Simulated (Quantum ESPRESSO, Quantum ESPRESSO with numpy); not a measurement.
# Band extrema and thermoelectric coefficients of H, part 5 of 5

Wanted: the gap, valleys, effective masses and constant-relaxation-time transport of H.

Quantum ESPRESSO 7.5; DFT PBEsol, scalar-relativistic, plane waves, PseudoDojo stringent norm-conserving pseudopotentials.

So far. Step 4 (Ground state): At this level the gap is 8.81 eV on the k-mesh of the self-consistent run, which can miss the band edges. Step 6 (Bands along a path): The path shows an indirect gap of 8.81 eV (valence top at M, conduction bottom at N). The least direct gap is 9.51 eV. The relaxed cell has a = 3.405, c = 4.368 Å (conventional setting).

**9. Effective masses**

The curvature is taken from levels at small steps around each extremum, in 13 directions and at two step lengths.

bands.in reads:

```
&CONTROL
  verbosity = 'high'
  calculation = 'bands'
  prefix      = 'x'
  outdir      = './tmp'
  pseudo_dir  = './pseudo'
/
&SYSTEM
  nbnd = 9
  ibrav       = 0
  nat         = 2
  ntyp        = 1
  ecutwfc     = 72.0
  occupations = 'fixed'
/
&ELECTRONS
  diago_full_acc = .true.
  diago_thr_init = 1.0d-9
  conv_thr         = 1.0d-12
  mixing_beta      = 0.7
  electron_maxstep = 100
/
ATOMIC_SPECIES
 H       1.0080  H.upf
CELL_PARAMETERS angstrom
    -1.702294959    1.702294959    2.183943510
     1.702294959   -1.702294959    2.183943510
     1.702294959    1.702294959   -2.183943510
ATOMIC_POSITIONS crystal
 H      0.913190277   0.913190277   0.000000000
 H      0.086809723   0.086809723   0.000000000
K_POINTS crystal
 212
   0.000000000 -0.500000000  0.000000000 1
  -0.010837146 -0.489162854  0.010837146 1
   0.010837146 -0.510837146  0.010837146 1
   0.013903416 -0.486096584 -0.013903416 1
   0.000000000 -0.500000000  0.015326039 1
  -0.015326039 -0.484673961  0.000000000 1
   0.002168180 -0.482505780 -0.002168180 1
  -0.017494220 -0.502168180  0.017494220 1
      [... 204 more points cut here ...]
```

Command:

```bash
OMP_NUM_THREADS=1 mpirun -n 4 pw.x -nk 4 -in bands.in > bands.out
```

The log of the run:

```text
[banner, memory and clock lines left out]
Program PWSCF v.7.5

     Atomic positions and unit cell read from directory:
     ./tmp/x.save/

     Message from routine setup:
     using ibrav=0 with symmetry is DISCOURAGED, use correct ibrav instead

     G-vector sticks info

     bravais-lattice index     =            0
     lattice parameter (alat)  =       6.1424  a.u.
     unit-cell volume          =     170.8314 (a.u.)^3
     number of atoms/cell      =            2
     number of atomic types    =            1
     number of electrons       =         2.00
     number of Kohn-Sham states=            9
     kinetic-energy cutoff     =      72.0000  Ry
     charge density cutoff     =     288.0000  Ry
     Exchange-correlation= PBESOL
                           (   1   4  10   8   0   0   0)

     celldm(1)=   6.142402  celldm(2)=   0.000000  celldm(3)=   0.000000
     celldm(4)=   0.000000  celldm(5)=   0.000000  celldm(6)=   0.000000

     crystal axes: (cart. coord. in units of alat)
               a(1) = (  -0.523715   0.523715   0.671896 )
               a(2) = (   0.523715  -0.523715   0.671896 )
               a(3) = (   0.523715   0.523715  -0.671896 )

     reciprocal axes: (cart. coord. in units 2 pi/alat)
               b(1) = (  0.000000  0.954717  0.744163 )
               b(2) = (  0.954717  0.000000  0.744163 )
               b(3) = (  0.954717  0.954717  0.000000 )

     PseudoPot. # 1 for H  read from file:
     ./pseudo/H.upf
     Pseudo is Norm-conserving, Zval =  1.0
     Using radial grid of 1180 points,  3 beta functions with:
                l(1) =   0
                l(2) =   0
                l(3) =   1

     atomic species   valence    mass     pseudopotential
     H                 1.00     1.00800     H ( 1.00)

     16 Sym. Ops., with inversion, found

   Cartesian axes

     site n.     atom                  positions (alat units)
         1        H      tau(   1) = (   0.0000000   0.0000000   1.2271377  )
         2        H      tau(   2) = (  -0.0000000  -0.0000000   0.1166542  )

   Crystallographic axes

     site n.     atom                  positions (cryst. coord.)
         1        H      tau(   1) = (  0.9131903  0.9131903  0.0000000  )
         2        H      tau(   2) = (  0.0868097  0.0868097 -0.0000000  )

     number of k points=   212
                       cart. coord. in units 2pi/alat
        k(    1) = (  -0.4773584  -0.0000000  -0.3720814), wk =   0.0094340
        k(    2) = (  -0.4566656  -0.0000000  -0.3720814), wk =   0.0094340
        k(    3) = (  -0.4773584   0.0206928  -0.3720814), wk =   0.0094340
        k(    4) = (  -0.4773584  -0.0000000  -0.3513886), wk =   0.0094340
        k(    5) = (  -0.4627264   0.0146320  -0.3720814), wk =   0.0094340
        k(    6) = (  -0.4627264  -0.0146320  -0.3720814), wk =   0.0094340
        [...]

                       cryst. coord.
        k(    1) = (  -0.0000000  -0.5000000   0.0000000), wk =   0.0094340
        k(    2) = (  -0.0108371  -0.4891629   0.0108371), wk =   0.0094340
        k(    3) = (   0.0108371  -0.5108371   0.0108371), wk =   0.0094340
        k(    4) = (   0.0139034  -0.4860966  -0.0139034), wk =   0.0094340
        k(    5) = (  -0.0000000  -0.5000000   0.0153260), wk =   0.0094340
        k(    6) = (  -0.0153260  -0.4846740   0.0000000), wk =   0.0094340
        [...]

     Dense  grid:    14167 G-vectors     FFT dimensions: (  36,  36,  36)

     Dynamical RAM for                 wfc:       0.24 MB

     Dynamical RAM for     wfc (w. buffer):       0.24 MB

     Dynamical RAM for           str. fact:       0.22 MB

     Dynamical RAM for           local pot:       0.00 MB

     Dynamical RAM for          nlocal pot:       0.27 MB

     Dynamical RAM for                qrad:       0.23 MB

     Dynamical RAM for          rho,v,vnew:       1.72 MB

     Dynamical RAM for           G-vectors:       0.92 MB

     Dynamical RAM for          h,s,v(r/c):       0.01 MB

     Dynamical RAM for          <psi|beta>:       0.00 MB

     Dynamical RAM for                 psi:       0.48 MB

     Dynamical RAM for                hpsi:       0.48 MB

     Dynamical RAM for      wfcinit/wfcrot:       0.49 MB

     The potential is recalculated from file :
     ./tmp/x.save/charge-density

     Starting wfcs are    2 randomized atomic wfcs +    7 random wfcs

     Band Structure Calculation
     Davidson diagonalization with overlap

     Computing kpt #:     1  of    53 on this pool

     Computing kpt #:     2  of    53 on this pool

     Computing kpt #:     3  of    53 on this pool

     Computing kpt #:     4  of    53 on this pool

     Computing kpt #:     5  of    53 on this pool

     Computing kpt #:     6  of    53 on this pool

     Computing kpt #:     7  of    53 on this pool

     Computing kpt #:     8  of    53 on this pool

     Computing kpt #:     9  of    53 on this pool

     Computing kpt #:    10  of    53 on this pool

     Computing kpt #:    11  of    53 on this pool

     Computing kpt #:    12  of    53 on this pool

     Computing kpt #:    13  of    53 on this pool

     Computing kpt #:    14  of    53 on this pool

     Computing kpt #:    15  of    53 on this pool

     Computing kpt #:    16  of    53 on this pool

[...]
Computing kpt #:    46  of    53 on this pool

     Computing kpt #:    47  of    53 on this pool

     Computing kpt #:    48  of    53 on this pool

     Computing kpt #:    49  of    53 on this pool

     Computing kpt #:    50  of    53 on this pool

     Computing kpt #:    51  of    53 on this pool

     Computing kpt #:    52  of    53 on this pool

     Computing kpt #:    53  of    53 on this pool

     ethr =  1.00E-09,  avg # of iterations = 27.7

     End of band structure calculation

          k =-0.4774-0.0000-0.3721 (  1762 PWs)   bands (ev):

    -8.6610   0.8496   8.5165  10.0061  12.0033  14.9063  16.5729  16.6086
    24.8407

          k =-0.4567-0.0000-0.3721 (  1764 PWs)   bands (ev):

    -8.6633   0.8566   8.5038  10.0294  11.9828  14.9387  16.3474  16.8471
    24.4774

          k =-0.4774 0.0207-0.3721 (  1762 PWs)   bands (ev):

    -8.6595   0.8553   8.4759   9.9821  12.0446  14.8468  16.5919  16.7077
    24.8314

          k =-0.4774-0.0000-0.3514 (  1764 PWs)   bands (ev):

    -8.6619   0.8595   8.4644  10.0536  11.9925  14.9291  16.1421  17.0674
    24.7069

     [... levels at further points cut ...]
          k = 0.5013 0.4535 0.3482 (  1756 PWs)   bands (ev):

    -8.3348   3.1922   4.4201   5.0401  14.0986  15.9830  19.5233  20.8911
    23.9800

     XML data file, pseudopotentials, collected wavefunctions
```

Wall time 6.9 s (4 MPI ranks of Arm Neoverse V2, shared host); peak memory 0.08 GiB; 27 s of CPU time.

This step gave:

* gap: 8.813 eV
* least direct gap at the extrema: 9.511 eV

Principal masses from central differences at 0.008 and 0.03 1/Å; none where several bands meet, where no mass tensor could be fitted or where the gap at the point is too small for a parabola; 0.04 and 0.08 1/Å away from Γ, extrapolated to zero step, since the plane-wave count jumps with k. Band extrema:

```csv
band,point,k1,k2,k3,valleys in the zone,degeneracy,E - E_VBM (eV),direct gap there (eV),m1 (m_e),m2 (m_e),m3 (m_e),DOS mass of one valley (m_e),conductivity mass (m_e),non-parabolicity (1/eV)
conduction,N,0,-0.5,0,4,1,8.813,9.511,0.489,1.07,1.39,0.9,0.811,-
conduction,Γ-M 0.81,0.4049,0.4049,-0.4049,2,1,9.484,9.696,1.87,2.85,2.85,2.48,2.43,-
valence,M,0.5,-0.5,-0.5,1,1,0,9.528,1.29,6.83,6.83,3.91,2.8,-
valence,P,0.25,0.25,0.25,2,1,-0.3671,11.61,3.73,3.73,10.2,5.22,4.74,-
```

Cartesian directions of the cell. Directional masses, by row:

```csv
band,point,branch from the edge,offset from the edge (eV),m along 100 (m_e),m along 010 (m_e),m along 001 (m_e),m along 110 (m_e),m along 101 (m_e),m along 011 (m_e),m along 111 (m_e)
conduction,N,1,0,0.87,1.07,0.618,0.961,0.499,0.784,0.607
conduction,Γ-M 0.81,1,0,2.85,2.85,1.87,2.85,2.26,2.26,2.43
valence,M,1,0,6.81,6.81,1.29,6.86,2.16,2.16,2.8
valence,P,1,0,3.73,3.73,10.2,3.73,5.47,5.47,4.74
```

Band alignment, in eV, zero at the valence-band maximum:

```csv
,energy (eV)
conduction N,8.81
conduction Γ-M 0.81,9.48
valence M,0.00
valence P,-0.37
```

The refined gap is 8.813 eV, within a few meV of the value on the ground-state mesh.

**10. Transport from the interpolated bands**

Boltzmann transport with one relaxation time: doping only moves the chemical potential, and τ drops out of the Seebeck and Hall coefficients.

This step: DFT PBEsol, scalar-relativistic, plane waves, PseudoDojo stringent norm-conserving pseudopotentials (Quantum ESPRESSO with numpy post-processing).

Numbers from this step:

```
hole density-of-states mass at 300 K     : 3.94 m_e, all valleys
electron density-of-states mass at 300 K : 2.27 m_e, all valleys; rough where light
gap used                                 : 8.813 eV
```

Rigid bands, constant relaxation time; rows that the mesh does not resolve are left out; y agrees with x. Transport, by row, the first 40 of 48 rows:

```csv
T (K),"doping (cm^-3, + holes)",mu - E_VBM (eV),S x (uV/K),S z (uV/K),sigma/tau x (1/(Ω m s)),sigma/tau z (1/(Ω m s)),kappa_e/tau x (W/(m K s)),kappa_e/tau z (W/(m K s)),S² sigma/tau x (W/(m K² s)),S² sigma/tau z (W/(m K² s)),"R_H, B along z (cm³/C)",Lorenz number (1e-8 V²/K²),conductivity mass (m_e),minority/majority carriers,mean S with tau ~ 1/DOS (uV/K)
300,-1.00e21,8.966,-66.7,-69.1,2.74e19,4.47e19,1.84e14,3.05e14,1.22e11,2.14e11,-0.00621,2.26,0.85,4.70e-152,-44.8
300,-3.00e20,8.875,-132.2,-133.8,8.42e18,1.35e19,5.18e13,8.42e13,1.47e11,2.42e11,-0.0206,2.06,0.835,5.30e-150,-98.9
300,-1.00e20,8.827,-211.6,-213,2.84e18,4.52e18,1.64e13,2.65e13,1.27e11,2.05e11,-0.0618,1.94,0.83,1.00e-148,-170.5
300,-3.00e19,8.789,-309.2,-310.5,8.54e17,1.36e18,4.81e12,7.76e12,8.16e10,1.31e11,-0.206,1.89,0.827,1.50e-147,-264.2
300,-1.00e19,8.758,-402,-403.3,2.85e17,4.53e17,1.59e12,2.57e12,4.61e10,7.37e10,-0.617,1.87,0.826,1.40e-146,-355.7
300,-3.00e18,8.726,-505.1,-506.3,8.56e16,1.36e17,4.75e11,7.67e11,2.18e10,3.49e10,-2.06,1.86,0.826,1.60e-145,-458.3
300,-1.00e18,8.698,-599.6,-600.8,2.85e16,4.54e16,1.58e11,2.56e11,1.03e10,1.64e10,-6.17,1.86,0.826,1.50e-144,-552.6
300,-1.00e17,8.638,-797.9,-799.1,2.85e15,4.54e15,1.58e10,2.56e10,1.82e9,2.90e9,-61.7,1.86,0.826,1.50e-142,-750.9
300,1.00e17,0.196,873.8,861.1,4.35e14,1.96e15,2.55e9,1.03e10,3.32e8,1.46e9,58,1.81,2.98,1.50e-142,818.6
300,1.00e18,0.1365,675.5,662.7,4.35e15,1.96e16,2.55e10,1.03e11,1.99e9,8.63e9,5.8,1.81,2.98,1.50e-144,620.2
300,3.00e18,0.108,580.9,568.1,1.31e16,5.89e16,7.64e10,3.08e11,4.41e9,1.90e10,1.93,1.81,2.98,1.70e-145,525.7
300,1.00e19,0.0765,477.4,464.6,4.36e16,1.96e17,2.55e11,1.03e12,9.93e9,4.24e10,0.58,1.81,2.98,1.50e-146,422.4
300,3.00e19,0.0472,383.5,370.7,1.31e17,5.88e17,7.69e11,3.10e12,1.92e10,8.08e10,0.193,1.82,2.99,1.60e-147,329
300,1.00e20,0.0129,282.6,269.7,4.37e17,1.95e18,2.61e12,1.04e13,3.49e10,1.42e11,0.0575,1.85,3,1.30e-148,229.5
300,3.00e20,-0.0245,195.5,182.3,1.32e18,5.73e18,8.14e12,3.21e13,5.05e10,1.90e11,0.0188,1.92,3.03,9.90e-150,145.7
300,1.00e21,-0.0847,114.7,100.9,4.49e18,1.80e19,2.98e13,1.11e14,5.91e10,1.83e11,0.0052,2.11,3.14,2.90e-151,71.1
600,-1.00e21,8.952,-120.9,-126.1,2.67e19,4.45e19,3.26e14,5.67e14,3.91e11,7.08e11,-0.00623,2.07,0.863,3.70e-76,-87.1
600,-3.00e20,8.844,-206.9,-211,8.23e18,1.34e19,9.34e13,1.59e14,3.52e11,5.98e11,-0.0207,1.93,0.848,1.00e-74,-166.2
600,-1.00e20,8.773,-295.7,-299.5,2.76e18,4.49e18,3.05e13,5.18e13,2.42e11,4.03e11,-0.0621,1.87,0.844,1.20e-73,-251.8
600,-3.00e19,8.706,-397.3,-401,8.32e17,1.35e18,9.06e12,1.54e13,1.31e11,2.17e11,-0.207,1.85,0.842,1.40e-72,-352
600,-1.00e19,8.647,-491.3,-495,2.77e17,4.49e17,3.01e12,5.11e12,6.70e10,1.10e11,-0.62,1.85,0.842,1.30e-71,-445.6
600,-3.00e18,8.585,-594.8,-598.5,8.32e16,1.35e17,9.03e11,1.53e12,2.95e10,4.83e10,-2.07,1.85,0.842,1.50e-70,-549
600,-1.00e18,8.528,-689.4,-693.2,2.78e16,4.49e16,3.01e11,5.10e11,1.32e10,2.16e10,-6.2,1.84,0.842,1.30e-69,-643.6
600,-1.00e17,8.409,-887.8,-891.5,2.78e15,4.49e15,3.01e10,5.10e10,2.19e9,3.57e9,-62,1.84,0.842,1.40e-67,-841.9
600,1.00e17,0.4476,976.2,948.9,4.50e14,1.75e15,6.05e9,1.76e10,4.29e8,1.58e9,47.4,1.87,3.19,1.40e-67,903.7
600,1.00e18,0.3285,777.8,750.5,4.50e15,1.75e16,6.05e10,1.76e11,2.72e9,9.86e9,4.74,1.87,3.19,1.30e-69,705.3
600,3.00e18,0.2717,683.1,655.9,1.35e16,5.25e16,1.82e11,5.29e11,6.30e9,2.26e10,1.58,1.87,3.19,1.50e-70,610.7
600,1.00e19,0.2092,579.5,552.2,4.50e16,1.75e17,6.06e11,1.76e12,1.51e10,5.34e10,0.473,1.87,3.19,1.30e-71,507
600,3.00e19,0.1518,485.2,457.9,1.35e17,5.24e17,1.82e12,5.29e12,3.18e10,1.10e11,0.157,1.87,3.19,1.50e-72,412.8
600,1.00e20,0.0874,382.7,355.2,4.51e17,1.74e18,6.11e12,1.77e13,6.60e10,2.19e11,0.0468,1.89,3.2,1.30e-73,310.4
600,3.00e20,0.0246,291.5,263.4,1.36e18,5.14e18,1.87e13,5.33e13,1.15e11,3.57e11,0.0152,1.92,3.23,1.30e-74,219.4
600,1.00e21,-0.0577,199.5,169.3,4.58e18,1.63e19,6.58e13,1.79e14,1.82e11,4.68e11,0.00413,2.03,3.32,7.70e-76,126.9
900,-1.00e21,8.926,-161.4,-170.9,2.59e19,4.42e19,4.42e14,8.34e14,6.74e11,1.29e12,-0.00625,1.99,0.881,1.20e-50,-121
900,-3.00e20,8.795,-254.7,-262.9,7.96e18,1.33e19,1.29e14,2.39e14,5.17e11,9.21e11,-0.0208,1.89,0.867,2.10e-49,-210.5
900,-1.00e20,8.699,-346.1,-353.9,2.67e18,4.45e18,4.27e13,7.85e13,3.20e11,5.58e11,-0.0624,1.86,0.863,2.20e-48,-300.4
900,-3.00e19,8.602,-448.7,-456.3,8.04e17,1.34e18,1.28e13,2.34e13,1.62e11,2.78e11,-0.208,1.85,0.861,2.60e-47,-402.3
900,-1.00e19,8.515,-543.1,-550.6,2.68e17,4.46e17,4.25e12,7.79e12,7.91e10,1.35e11,-0.623,1.84,0.861,2.40e-46,-496.5
900,-3.00e18,8.422,-646.7,-654.3,8.05e16,1.34e17,1.27e12,2.34e12,3.37e10,5.72e10,-2.08,1.84,0.861,2.60e-45,-600
900,-1.00e18,8.336,-741.3,-748.9,2.68e16,4.46e16,4.25e11,7.79e11,1.47e10,2.50e10,-6.23,1.84,0.861,2.40e-44,-694.7
900,-1.00e17,8.158,-939.7,-947.3,2.68e15,4.46e15,4.25e10,7.79e10,2.37e9,4.00e9,-62.3,1.84,0.861,2.40e-42,-893.1
```

Mean of the diagonal. Table of Seebeck coefficient by p-type doping:

```csv
p-type doping (cm^-3),300 K (μV/K),600 K (μV/K),900 K (μV/K)
1.0e17,870,967,1035
1.0e18,671,769,836
3.0e18,577,674,742
1.0e19,473,570,638
3.0e19,379,476,544
1.0e20,278,374,441
3.0e20,191,282,348
1.0e21,110,189,252
```

The density of states has structure finer than the step of the table below, so its rows give means over 0.25 eV, whole bins alone (the curve runs from -1.5 to 10.3 eV). Peaks (eV: height): -0.420: 3.36, 9.540: 1.65.

Density of states against energy, zero at the valence-band maximum; means over each step:

```csv
energy (eV),density of states (states/eV/cell)
-1.25,0.638
-1.00,0.935
-0.75,1.71
-0.50,2.66
-0.25,0.973
0.00,0.165
0.25,0
0.50,0
0.75,0
1.00,0
1.25,0
1.50,0
1.75,0
2.00,0
2.25,0
2.50,0
2.75,0
3.00,0
3.25,0
3.50,0
3.75,0
4.00,0
4.25,0
4.50,0
4.75,0
5.00,0
5.25,0
5.50,0
5.75,0
6.00,0
6.25,0
6.50,0
6.75,0
7.00,0
7.25,0
7.50,0
7.75,0
8.00,0
8.25,0
8.50,0
8.75,0.0262
9.00,0.271
9.25,0.498
9.50,1.12
9.75,1.00
10.00,0.827
```

Settings: bands on 14×14×14 points, 1509 star functions (5 a point), sums on 81×81×90; no shift of the gap.

The thermal density-of-states mass of electrons, 2.3 mₑ, agrees with 2.3 mₑ from the curvature and the valley count.

**11. Outcome**

| Property | Result |
| --- | --- |
| gap | 8.813 eV, indirect |
| valence-band maximum | M |
| conduction-band minimum | N |
| electron masses (mₑ) | 0.489, 1.07, 1.39 |
| electron valleys | 4 |
| hole masses (mₑ) | 1.29, 6.83, 6.83 |
| Seebeck coefficient at 300 K, n-type 1e19 cm⁻³ (x, y, z) | -402, -402, -403 µV/K |
| Seebeck coefficient at 300 K, p-type 1e19 cm⁻³ (x, y, z) | 477, 477, 465 µV/K |

**Reading.** H has an indirect gap of 8.81 eV at this level, from M to N, with conductivity masses of 0.81 mₑ (from the curvature) for electrons and 2.8 mₑ for holes. The conduction valley is anisotropic: its heaviest mass is 2.8 times its lightest. At 1e20 cm⁻³ and 300 K the power factor over τ is larger for electrons, by a factor of 2.2; equal relaxation times are assumed, which favours heavy bands. Between 1e17 and 1e18 cm⁻³ the Seebeck coefficient of holes falls by 198 µV/K, the (k/e) ln 10 = 198 µV/K a decade of a non-degenerate gas. Semilocal functionals usually give gaps that are too small, and light masses that are too light along with them.

[Launcher and loader lines and one remark on files are left out of these logs.]

[Logs are printed without paths, hosts, clocks, repeated set-up lines and the standing remarks that a program may print on its own settings, such as how far it seeks lower states.]

[Hosts, paths, dates, database ids (printed as entryN), source tags and the programs' standing remarks are cut or masked in the printed files.]
